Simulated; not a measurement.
# The (110) face of MoSi2 (12-atom slab): surface electronic structure, part 2 of 3

How far below the vacuum do the levels of the (110) face of MoSi2 (12-atom slab) lie, and where along the normal do they sit?

DFT, PBE, plane-wave PAW, scalar-relativistic; PAW set soft_1.

So far, work function, upper face (eV): step 3 (relaxation) 4.20.

## (4) Layer-resolved bands, DOS and potential

The main run: bands along the zone's path, each state's share in the top and middle regions, the DOS and the planar potential.

Contents of input.yaml:

```yaml
crystal:
  lattice:
    - [4.5352872291, 0.0, 0.0]
    - [-2.2578503814, 3.9220035256, 0.0]
    - [0.0, 0.0, 22.7882250994]
  atoms:
    - { symbol: Mo, position: [1.0, 1.0, 0.6450126966] }
    - { symbol: Si, position: [0.3255051425, 0.6627525712, 0.6495695672] }
    - { symbol: Si, position: [0.6744948575, 0.3372474288, 0.6495695672] }
    - { symbol: Mo, position: [1.0, 0.5, 0.549647168] }
    - { symbol: Si, position: [0.334, 0.167, 0.549647168] }
    - { symbol: Si, position: [0.666, 0.833, 0.549647168] }
    - { symbol: Mo, position: [1.0, 1.0, 0.450352832] }
    - { symbol: Si, position: [0.334, 0.667, 0.450352832] }
    - { symbol: Si, position: [0.666, 0.333, 0.450352832] }
    - { symbol: Mo, position: [1.0, 0.5, 0.3549873034] }
    - { symbol: Si, position: [0.3255051425, 0.1627525712, 0.3504304328] }
    - { symbol: Si, position: [0.6744948575, 0.8372474288, 0.3504304328] }
kpoints:
  mp_grid: { grid: [10, 10, 1] }
scf:
  occupations: { method: fermi_dirac, width: 0.05 }
  n_extra_bands: 11
hamiltonian:
  xc: pbe
  pseudopotentials: { kind: paw, paw: { folder: soft_1 } }
output:
  forces: true
  write_potential: true
  volumetric_format: []
  dos:
    projected: true
    de: 0.05
    e_range: [-30, 12]
    method: { smearing: { sigma: 0.15, scheme: gaussian } }
  eigenstates:
    kpoints:
      - [0.5, 0.0, 0.0]
      - [0.4375, 0.0, 0.0]
      - [0.375, 0.0, 0.0]
      - [0.3125, 0.0, 0.0]
      - [0.25, 0.0, 0.0]
      - [0.1875, 0.0, 0.0]
      # [... 22 more points ...]
      - [0.07142857, 0.07142857, 0.0]
      - [0.03571429, 0.03571429, 0.0]
    e_range: [-8.0, 4.0]
    unfold:
      supercell_matrix: [[1, 0, 0], [0, 1, 0], [0, 0, 1]]
      layers:
        axis: 3
        edges: [0.174901, 0.425499, 0.574501, 0.575069, 0.825098]
```

Command:

```console
$ dft run input.yaml --threads 4 --pin off --max-ram 14336MiB --backend cpu --events-out ev --progress --plain --runs-dir out
```

Numbers of over 12 decimals in the logs are rounded to 6 here.

What it wrote:

```text
[...]
Crystal: 12 atoms, lattice volume = 405.344 Å³
Basis set: ecut = 420 eV, 7927 PW (Γ), exchange–correlation on 64×64×320 points (8 copies of the dense FFT grid, shifted against one another)
Bands: 55, of which v1, the nominal top of the filled ones, is band 44 counted from 1 (43 counted from 0)
Symmetry: 8 space group operations
[...]
k-points: 31 of 100
[...]
SCF iter   1: F=—  HF=-24917.187453 eV  |F-HF|=—  |Δ(HF+E_count)|=         —  Δρ=5.21e-2  dr2=2.81e1  ethr=3.10e-3  ⟨swp⟩=13.1  Hψ=10788  notcnv=0  defer=8
[...]
SCF iter  10: F=-24911.847807 eV  HF=-24911.847807 eV  |F-HF|=6.38e-8  |Δ(HF+E_count)|=   7.47e-7  Δρ=2.90e-6  dr2=4.70e-8  ethr=1.14e-10  ⟨swp⟩=28.6  Hψ=18879  notcnv=0
SCF 1 converged in 10 iterations: F = -24911.847807 eV  dr2 = 4.70e-8
[...]
WARN: The input density's exchange-correlation potential varies sharply where the density is thin. Do not read a vacuum level from v_tot or v_xc, or from such a field of the output density. On a cell that repeats whose density bears no net charge and no dipole along the vacuum's axis use v_es (v_loc + v_h of the components); under efield.dipole_correction with no amplitude use v_es + v_field, which holds any external [...]
SCF converged after 10 iterations
Free energy (F): -24911.847807 eV
[...]
Internal energy: -24911.804906 eV  (E = F + TS)
E sigma→0 (E₀):  -24911.826356 eV
Entropy (-TS):   -0.042901 eV (-3.575 meV/atom)
Fermi energy:    3.772096 eV
[...]
--- Forces (eV/Å), atoms counted from 1 ---
  atom   1  Mo    -0.00000000     0.00000000     0.01227637
  atom   2  Si     0.03127707     0.01800584    -0.00266150
  atom   3  Si    -0.03127707    -0.01800584    -0.00266150
  atom   4  Mo    -0.00000000    -0.00000000    -0.36209867
  atom   5  Si    -0.24198639    -0.13930866     0.32950538
  atom   6  Si     0.24198639     0.13930866     0.32950538
  atom   7  Mo    -0.00000000     0.00000000     0.36209867
  atom   8  Si    -0.24198639    -0.13930866    -0.32950538
  atom   9  Si     0.24198639     0.13930866    -0.32950538
  atom  10  Mo    -0.00000000    -0.00000000    -0.01227637
  atom  11  Si     0.03127707     0.01800584     0.00266150
  atom  12  Si    -0.03127707    -0.01800584     0.00266150
  max |Σ_I F_I| component: 8.76e-17 eV/Å
--- Band table (eV; the first three rows and the last of 31) ---
  k-point 0: bands = [... 40 lower, 2.9209, 4.0062, 4.1525, 4.1970, 4.2599, 4.2944, 4.4768, 4.5231, ... 7 higher]
  k-point 1: bands = [... 40 lower, 2.9687, 3.7808, 3.9352, 4.0426, 4.1049, 4.1585, 4.3045, 4.3705, ... 7 higher]
  k-point 2: bands = [... 40 lower, 2.8756, 3.1403, 3.6233, 3.7411, 3.8379, 3.9332, 4.1500, 4.4428, ... 7 higher]
  k-point 30: bands = [... 40 lower, 3.2082, 3.2323, 3.2840, 3.5344, 3.5957, 4.0287, 4.5750, 4.9885, ... 7 higher]
```

Wall time 70 s (4 threads of Intel Xeon at 2.50GHz (Skylake/Cascade Lake), shared host); peak memory 1.2 GiB.

This step gave:

- free energy: -24911.8478 eV
- energy at zero smearing: -24911.8264 eV
- smearing term TS: 0.04290 eV
- Fermi energy: 3.772 eV
- share of occupied states in no projected shell: 0.0156 of the occupied states in the window
- DOS at the Fermi level: 5.220 states/eV/cell
- work function, upper face: 4.189 eV
- work function, lower face: 4.189 eV

A(k,E), total over k along the path and E. Zero: Fermi level.

Values in eV⁻¹, 12 rows by 16 columns, each cell a mean:
```
3.9 3.4 2.7 0.7 3.2 3.3 4.6 4.9 3.8 4.0 4.4 3.0 0.8 2.6 3.3 4.3
3.4 3.0 0.8 0.3 0.7 2.5 2.2 1.8 2.0 3.1 2.4 0.9 0.3 0.5 2.2 2.5
2.5 3.2 3.8 5.7 3.1 2.3 2.1 2.2 2.7 2.3 2.4 3.2 5.8 3.7 2.3 2.1
4.2 3.9 4.1 1.9 4.2 2.6 2.0 1.7 2.4 2.7 4.2 4.6 1.8 3.8 3.1 1.9
4.1 3.3 1.7 2.1 2.3 4.3 2.7 3.2 3.6 4.2 3.2 1.9 2.1 2.1 4.0 3.2
6.1 6.8 6.0 5.0 5.8 5.3 6.0 6.6 6.6 5.7 6.0 6.2 5.0 5.6 5.6 5.8
2.3 3.8 4.4 3.3 4.1 3.8 4.4 3.8 3.5 3.9 4.7 4.6 3.3 4.0 3.7 4.3
3.0 2.3 3.0 3.6 3.3 3.7 2.9 3.2 1.1 1.1 1.3 2.5 3.6 3.4 3.6 3.1
2.6 2.1 2.0 3.6 2.4 3.0 3.9 2.7 2.1 1.8 2.6 1.8 3.6 2.6 2.9 3.7
1.2 1.3 2.4 4.1 2.2 0.4 0.2 1.1 2.3 2.5 1.4 2.2 4.1 2.9 0.5 0.2
1.1 1.3 3.0 1.4 1.8 1.4 0.3 0.6 1.6 1.0 0.5 2.6 1.4 1.7 1.6 0.5
0.3 2.0 0.6 0.1 1.2 1.1 2.0 1.4 0.1 0.5 2.8 1.2 0.1 1.0 1.0 1.8
```
Columns: k along the path (Å⁻¹) from 0 to 3.79 (not evenly spaced); rows upwards: E (eV) from -7.7 to 2.86.

A(k,E), top over k along the path and E. Zero: Fermi level.

Ten even steps from '0' (0.02 eV⁻¹) to '9' (3.37 eV⁻¹), each cell a mean:
```
411321012223444433533210122234
343100001123333222332000011233
332000000122211111310000001232
223100000120111222132000000210
123425742323333443113247523133
110389798331000012223797984310
444751024511111222247620146111
466422223332112222344222232421
333101111354233444421011112543
555433333446887677655333334357
654564445433334433345654445333
123543334343222223343333343432
212122112234543221123322122245
222123232233332000110122322333
210023533332123212112345333321
222212332123421221221013321234
211113322210011101122234222100
000013231000001122100122310000
000132112100000131000221121000
111220000110000101001200001100
000200001011110000112100010111
002000000101010000021000001011
```
Columns: k along the path (Å⁻¹) from 0 to 3.79 (not evenly spaced); rows upwards: E (eV) from -7.7 to 2.86.

A(k,E), middle over k along the path and E. Zero: Fermi level.

Ten even steps from '_' (0.03 eV⁻¹) to '@' (3.59 eV⁻¹), each cell a mean:
```
--..::++++--__--**++==++**++++==----====++**--..::**++==++++
--++++==--..____--------==++++--------**++::..____--==----==
--------..________::----::::::::..::==..__::________::::----
----==::____________..______..::::--------____________..____
::==--::::::::......__................__....::::::....__....
--..__..::------::....________............::------::....____
++--....________..____..::::::::------::....______....__..::
====::..............::--::::::::::::::::::............::--::
------__..........--==::::::::------==--......::....::++--::
++##@@##++++++++**%%**++++++++**##########++++==++**%%**++++
==++##@@%%##******##**%%%%%%@@%%**++==**%%%%##******##**##%%
--::--%%##****++++====----==--**##%%##****++++****++====----
....::----::..::++==--====----::....--==++**--::..==++----==
::====::--::..==::--==------::______....__::--..----::==----
++--..__::------::::----::----......__..::::--::--::::::--::
::::::....----::....==**##==..............__::----....--++**
--::......::++--==--..____..::..__..::====--::++::====::____
__..::::..--++==..__________..--::----____..--==++::________
______::++**==::--..__________::==::______..====::--::______
........--....::__..::______....__..______----..::....::..__
______--::____....__..::--::..______....::--______::__....--
____..::________::____........________--==________....__....
```
Columns: k along the path (Å⁻¹) from 0 to 3.79 (not evenly spaced); rows upwards: E (eV) from -7.7 to 2.86.

Peaks of A(k,E) at the labelled points: for each region the eleven nearest the zero at most, each over 6 % of that point's highest, and the highest may be left out; weight and spread sum the levels within three half widths or 0.3 eV, so near peaks share levels. Peaks of the spectral function, the first 40 of 153 rows:

```tsv
point	weight on	E (eV)	A (1/eV)	weight near the peak	rms spread of levels (eV)
(½,0)	total	-2	11.65	5	0.099
(½,0)	total	-1.24	4.956	2	0.081
(½,0)	total	-1.12	4.882	2	0.081
(½,0)	total	-0.54	9.639	3	0.032
(½,0)	total	-0.22	7.059	3	0.135
(½,0)	total	0.26	3.904	1	0
(½,0)	total	0.8	3.774	1	0
(½,0)	total	1.22	3.969	1	0
(½,0)	total	1.56	4.402	2	0.102
(½,0)	total	1.74	4.366	2	0.102
(½,0)	total	2.2	4.356	2	0.119
(½,0)	top	-2	4.322	1.798	0.091
(½,0)	top	-1.24	1.688	0.72	0.081
(½,0)	top	-1.1	1.78	0.72	0.081
(½,0)	top	-0.54	3.316	1.026	0.028
(½,0)	top	-0.2	1.851	0.718	0.134
(½,0)	top	0.26	0.838	0.196	0
(½,0)	top	0.8	1.168	0.315	0
(½,0)	top	1.22	1.129	0.279	0
(½,0)	top	1.56	1.347	0.647	0.102
(½,0)	top	1.74	1.456	0.647	0.102
(½,0)	top	2.2	1.208	0.531	0.119
(½,0)	middle	-2.02	3.006	1.395	0.116
(½,0)	middle	-1.78	2.557	1.548	0.149
(½,0)	middle	-1.66	2.528	1.094	0.103
(½,0)	middle	-1.26	1.572	0.556	0.08
(½,0)	middle	-0.5	3.184	1.531	0.137
(½,0)	middle	-0.22	3.349	1.552	0.135
(½,0)	middle	0.26	2.213	0.605	0
(½,0)	middle	0.8	1.428	0.368	0
(½,0)	middle	1.22	1.699	0.44	0
(½,0)	middle	1.56	1.696	0.702	0.101
(½,0)	middle	1.74	1.442	0.702	0.101
Γ	total	-3.34	3.784	1	0
Γ	total	-2.78	4.753	2	0.085
Γ	total	-2.64	5.118	3	0.161
Γ	total	-2.4	5.154	4	0.197
Γ	total	-2.16	7.624	3	0.118
Γ	total	-1.82	6.825	2	0.03
Γ	total	-1.44	4.015	1	0
```

The DOS has structure finer than the step of the table below, so its rows give means over 1 eV, whole bins alone (the curve runs from -14.6 to 2.58 eV). Peaks (eV: height): total -8.7: 4.50, -1.7: 15.2, -0.5: 8.14, 2.4: 9.62; Mo 4d -1.7: 8.12, -0.5: 5.80, 2.4: 5.40; Si 3p -5.1: 3.73, -1.8: 6.03, 2.4: 2.61; Si 3s -11.0: 1.23, -8.7: 2.38, -8.1: 2.06, -7.1: 1.13; Mo 5s -12.4: 0.291, -11.5: 0.414, -10.9: 0.312, 0.8: 0.329.

* holds the states left over by the projection beside any projected weight of its own. Table of DOS by E, zero at the Fermi level; means over each step; values in states/eV/cell:

```tsv
E (eV)	total	Mo 4d	Si 3p	Si 3s	Mo 5s	Mo 5p*
-14	0	0	0	0	0	0
-13	0.190	0.00135	0.0149	0.0995	0.0729	9.2e-4
-12	0.911	0.0140	0.150	0.486	0.248	0.0117
-11	1.71	0.0636	0.416	0.934	0.260	0.0345
-10	2.27	0.192	0.623	1.23	0.179	0.0475
-9	3.45	0.574	0.859	1.81	0.142	0.0619
-8	3.46	0.676	1.02	1.60	0.101	0.0600
-7	2.47	0.609	0.783	0.995	0.0449	0.0331
-6	2.26	0.583	1.08	0.474	0.0934	0.0274
-5	4.71	1.18	2.90	0.377	0.171	0.0791
-4	4.72	1.46	2.54	0.464	0.154	0.103
-3	7.29	3.65	2.73	0.530	0.199	0.183
-2	12.7	6.99	4.81	0.454	0.119	0.359
-1	6.47	4.26	1.79	0.177	0.0492	0.196
0	6.19	3.82	1.65	0.319	0.167	0.241
1	4.44	2.17	1.26	0.630	0.164	0.216
2	6.06	3.20	1.76	0.731	0.0863	0.281
```

Sums over each group's atoms; a table of it gives point samples, which can step over narrow peaks. The DOS of the group by E, zero at the Fermi level; 7 of 16 lines; values in states/eV:

```tsv
E (eV)	layer 1: Mo 4d	other layers: Mo 4d	layer 2: Mo 4d	layer 3: Mo 4d	layer 1: Si 3p	other layers: Si 3p	layer 2: Si 3p
-13.5	0	0	0	0	0	0	0
-13.0	1.2e-5	1.2e-5	7.5e-5	7.5e-5	4.9e-4	4.9e-4	2.7e-4
-12.5	6.4e-4	6.4e-4	0.00197	0.00197	0.0159	0.0159	0.0174
-12.0	0.00192	0.00192	0.00326	0.00326	0.0253	0.0253	0.0449
-11.5	0.00850	0.00850	0.0106	0.0106	0.0492	0.0492	0.112
-11.0	0.0148	0.0148	0.0228	0.0228	0.0867	0.0867	0.174
-10.5	0.0167	0.0167	0.0316	0.0316	0.0871	0.0871	0.151
-10.0	0.0469	0.0469	0.0569	0.0569	0.114	0.114	0.220
-9.5	0.0533	0.0533	0.0729	0.0729	0.117	0.117	0.212
-9.0	0.100	0.100	0.196	0.196	0.166	0.166	0.252
-8.5	0.125	0.125	0.224	0.224	0.209	0.209	0.284
-8.0	0.151	0.151	0.209	0.209	0.266	0.266	0.287
-7.5	0.126	0.126	0.160	0.160	0.167	0.167	0.224
-7.0	0.154	0.154	0.163	0.163	0.185	0.185	0.224
-6.5	0.149	0.149	0.128	0.128	0.182	0.182	0.154
-6.0	0.140	0.140	0.203	0.203	0.208	0.208	0.321
-5.5	0.165	0.165	0.252	0.252	0.376	0.376	0.719
-5.0	0.258	0.258	0.357	0.357	0.617	0.617	0.910
-4.5	0.374	0.374	0.278	0.278	0.880	0.880	0.506
-4.0	0.391	0.391	0.333	0.333	0.771	0.771	0.484
-3.5	0.345	0.345	0.509	0.509	0.614	0.614	0.457
-3.0	0.641	0.641	1.09	1.09	0.668	0.668	0.697
-2.5	1.03	1.03	1.91	1.91	0.820	0.820	0.882
-2.0	1.56	1.56	2.12	2.12	1.12	1.12	1.56
-1.5	1.75	1.75	1.16	1.16	1.02	1.02	0.846
-1.0	1.37	1.37	0.634	0.634	0.461	0.461	0.333
-0.5	1.83	1.83	0.871	0.871	0.686	0.686	0.197
0.0	1.12	1.12	0.455	0.455	0.658	0.658	0.0978
0.5	1.15	1.15	0.518	0.518	0.670	0.670	0.205
1.0	0.394	0.394	0.339	0.339	0.313	0.313	0.155
1.5	0.478	0.478	0.558	0.558	0.424	0.424	0.309
2.0	0.474	0.474	0.791	0.791	0.360	0.360	0.318
```

This run's widths, added to any smearing of the DOS itself: Gaussian 0.35 eV, Lorentzian 0.1 eV plus 0.08 an eV of depth. Table of intensity by binding energy, zero at the Fermi level; values in % of the maximum within 13 eV:

```tsv
binding energy (eV)	21.2 eV	60 eV	1486.7 eV	8047.8 eV
-1	1.78	1.85	1.89	2.41
0	33.0	31.0	32.0	32.1
1	61.0	57.5	59.0	55.8
2	97.3	96.4	97.5	98.3
3	51.2	54.1	55.2	72.6
4	24.0	33.8	29.6	49.8
5	18.4	29.0	23.8	42.8
6	11.1	18.1	17.5	41.6
7	10.3	18.9	20.7	59.2
8	10.7	22.5	25.9	83.1
9	8.74	20.8	25.0	87.4
10	4.46	14.0	17.0	66.7
11	2.09	9.41	12.1	53.2
12	-	5.13	7.08	34.1
13	-	2.15	3.00	14.4
14	-	0.947	1.22	5.18
```

Maxima picked by a test of local sharpness, so broad peaks and shoulders can be missing; peaks within 0.45 eV of a curve's cut are left out. Valence peaks, by row:

```tsv
photon energy (eV)	binding energy (eV)	height (% of the maximum within 13 eV)	main shell	its share (%)
21.2	1.85	100	Mo 4d	96.75
21.2	0.5	72.96	Mo 4d	98.26
60	8.3	22.97	Si 3s	51.03
60	1.85	100	Mo 4d	71.55
60	0.5	66.72	Mo 4d	82.94
1487	8.55	27.11	Si 3s	64.99
1487	1.85	100	Mo 4d	87.78
1487	0.5	69.3	Mo 4d	93.03
8048	8.7	91.23	Si 3s	85.33
8048	1.85	100	Mo 4d	64.81
8048	0.45	63.02	Mo 4d	74.92
```

The planar mean, electrostatic potential oscillates, so the rows of the table below give means over windows of 1 Å about each position, cut where the curve ends. Its maxima inside the range that stand out by 2 % of the span (Å: eV): 9.1: -1.51, 11.4: -1.35, 13.7: -1.51. Its minima: 8.1: -17.9, 10.3: -18.2, 12.5: -18.2, 14.7: -17.9.

From the Fermi level. Table of planar mean, electrostatic potential by z; means over each step:

```tsv
z (Å)	planar mean, electrostatic potential (eV)
0	4.19
1	4.19
2	4.19
3	4.19
4	4.19
5	4.15
6	3.71
7	-1.94
8	-16.0
9	-4.83
10	-14.7
11	-7.53
12	-10.9
13	-11.7
14	-7.23
15	-14.6
16	0.593
17	3.91
18	4.17
19	4.19
20	4.19
21	4.19
22	4.19
```

Shapes are the site's partial DOS without matrix elements, which overweights lines from ligand s bands. Table of intensity by emission energy less the core level's binding energy, zero at the Fermi level; read off at these points; values in % of the unpolarised maximum:

```tsv
emission energy less the core level's binding energy (eV)	Mo L-beta2	Si K-beta	Si K-beta, E along x	Si K-beta, E along y	Si K-beta, E along z	Si L2,3
-14.0	1.99	1.54	1.59	1.58	1.44	4.27
-13.0	2.65	2.75	2.79	2.80	2.67	11.8
-12.0	3.75	5.74	5.79	5.90	5.54	29.8
-11.0	5.63	10.5	10.4	11.0	10.0	51.7
-10.0	8.68	15.3	14.8	16.4	14.7	70.0
-9.0	12.9	20.4	23.0	21.6	16.6	95.5
-8.0	16.5	23.8	30.9	25.0	15.4	90.4
-7.0	19.5	24.2	31.5	26.5	14.7	62.2
-6.0	24.5	35.1	42.4	38.9	24.0	35.9
-5.0	33.9	60.7	64.4	63.0	54.6	26.2
-4.0	49.1	62.7	59.0	59.8	69.4	31.0
-3.0	76.7	70.5	65.5	69.8	76.2	33.4
-2.0	99.6	99.5	93.2	96.1	109	29.3
-1.8	99.8	98.1	91.4	93.9	109	28.8
-1.0	87.8	53.9	50.4	51.2	59.8	13.3
0.0	55.3	25.2	25.3	24.6	24.3	7.10
1.0	23.8	5.21	5.10	5.09	5.32	0.912
```

Sums over each group's atoms; left-over states aren't shared out by site. Site centres, by row:

```tsv
group	element	shell	occupied states	centre of occupied part (eV)	centre up to the window's top (eV)
layer 1	Mo	5s	0.4642	-6.863	-4.918
layer 1	Mo	4d	5.62	-2.444	-1.451
layer 1	Si	3s	2.493	-7.593	-6.061
layer 1	Si	3p	5.147	-3.776	-2.682
layer 2	Mo	5s	0.4786	-7.85	-7.171
layer 2	Mo	4d	5.65	-3.05	-1.905
layer 2	Si	3s	2.365	-7.839	-6.555
layer 2	Si	3p	5.116	-4.495	-3.726
layer 3	Mo	5s	0.4786	-7.85	-7.171
layer 3	Mo	4d	5.65	-3.05	-1.905
layer 3	Si	3s	2.365	-7.839	-6.555
layer 3	Si	3p	5.116	-4.495	-3.726
other layers	Mo	5s	0.4642	-6.863	-4.918
other layers	Mo	4d	5.62	-2.444	-1.451
other layers	Si	3s	2.493	-7.593	-6.061
other layers	Si	3p	5.147	-3.776	-2.682
```

Shapes are the site's partial DOS without matrix elements, which overweights lines from ligand s bands. Emission peaks, by row:

```tsv
line	energy (eV)	height (%)
Mo L-beta2	-1.85	100
Si K-beta	-4.35	63.36
Si K-beta	-1.95	100
Si K-beta, E along x	-4.8	64.87
Si K-beta, E along x	-1.95	93.63
Si K-beta, E along y	-4.9	63.17
Si K-beta, E along y	-1.95	96.36
Si K-beta, E along z	-1.9	110.2
Si L2,3	-8.65	100
Si L2,3	-3.2	34.49
Si L2,3	-1.9	29.46
```

Broadened DOS, unweighted empty DOS against E, zero at the Fermi level; read off at these points:

```tsv
E (eV)	broadened DOS, unweighted empty DOS (states/eV/cell)
-0.93	4.1e-5
-0.82	3.1e-4
-0.62	0.00914
-0.53	0.0368
-0.33	0.333
-0.23	0.760
-0.12	1.46
-0.03	2.41
0.07	3.47
0.17	4.44
0.28	5.19
0.47	5.86
0.57	5.82
0.78	5.13
0.88	4.59
0.97	4.10
1.18	3.68
1.27	3.79
1.38	4.02
1.57	4.51
1.68	4.66
1.88	4.97
1.98	5.33
```

Recipe: projected DOS times atomic cross section and asymmetry factor (linear light, 10° from the polarisation), occupied states only, Fermi edge at 20 K, a Lorentzian width of 0.1 eV growing by 0.08 eV per eV of binding energy, and a resolution of 0.35 eV. Each atom is damped by exp[−depth/(λ cos θ)], θ = 30° from the normal, λ from the universal curve. Curves are cut 10 eV under the photon energy, above any shell that the free atom's threshold puts out of reach, or at the lower edge of the window: 11.2 eV at 21.2 eV, 14.7 eV at 60 eV, 14.7 eV at 1486.7 eV and 14.7 eV at 8047.8 eV. A star in tables and legends marks shells that hold the states left over by the projection (1.6 % of the filled ones), a stand-in for orbitals that the files don't project on. Matrix elements of the solid and inelastic losses aren't modelled, nor non-dipole terms, which matter above 3 keV.

How the area divides among the shells (%):

```tsv
shell	21.2 eV	60 eV	1486.7 eV	8047.8 eV
Mo 5s	0.1	0.5	1.9	12.1
Mo 4d	94.4	57.0	67.2	26.7
Si 3s	2.1	17.2	24.6	58.2
Si 3p	3.3	25.3	5.8	1.9
```

Cross sections used, in Mb an electron:

```tsv
shell	21.2 eV	60 eV	1486.7 eV	8047.8 eV
Mo 5s	0.022	0.023	2.2e-4	7.6e-6
Mo 4d	5.0	0.24	8.4e-4	2.5e-6
Si 3s	0.13	0.15	5.3e-4	7.1e-6
Si 3p	0.15	0.13	8.8e-5	2.4e-7
```

(Part 2 of 3 ends here.)

[Logs are printed without paths, hosts, clocks, repeated set-up lines and the standing remarks that a program may print on its own settings, such as how far it seeks lower states.]

[Hosts, paths, dates, database ids (printed as entryN), source tags and the programs' standing remarks are cut or masked in the printed files.]

[Maps of the electrostatic potential energy from the program leave out the sawtooth potential of an applied field or a dipole correction, so their vacuum need not be flat; work functions include it.]
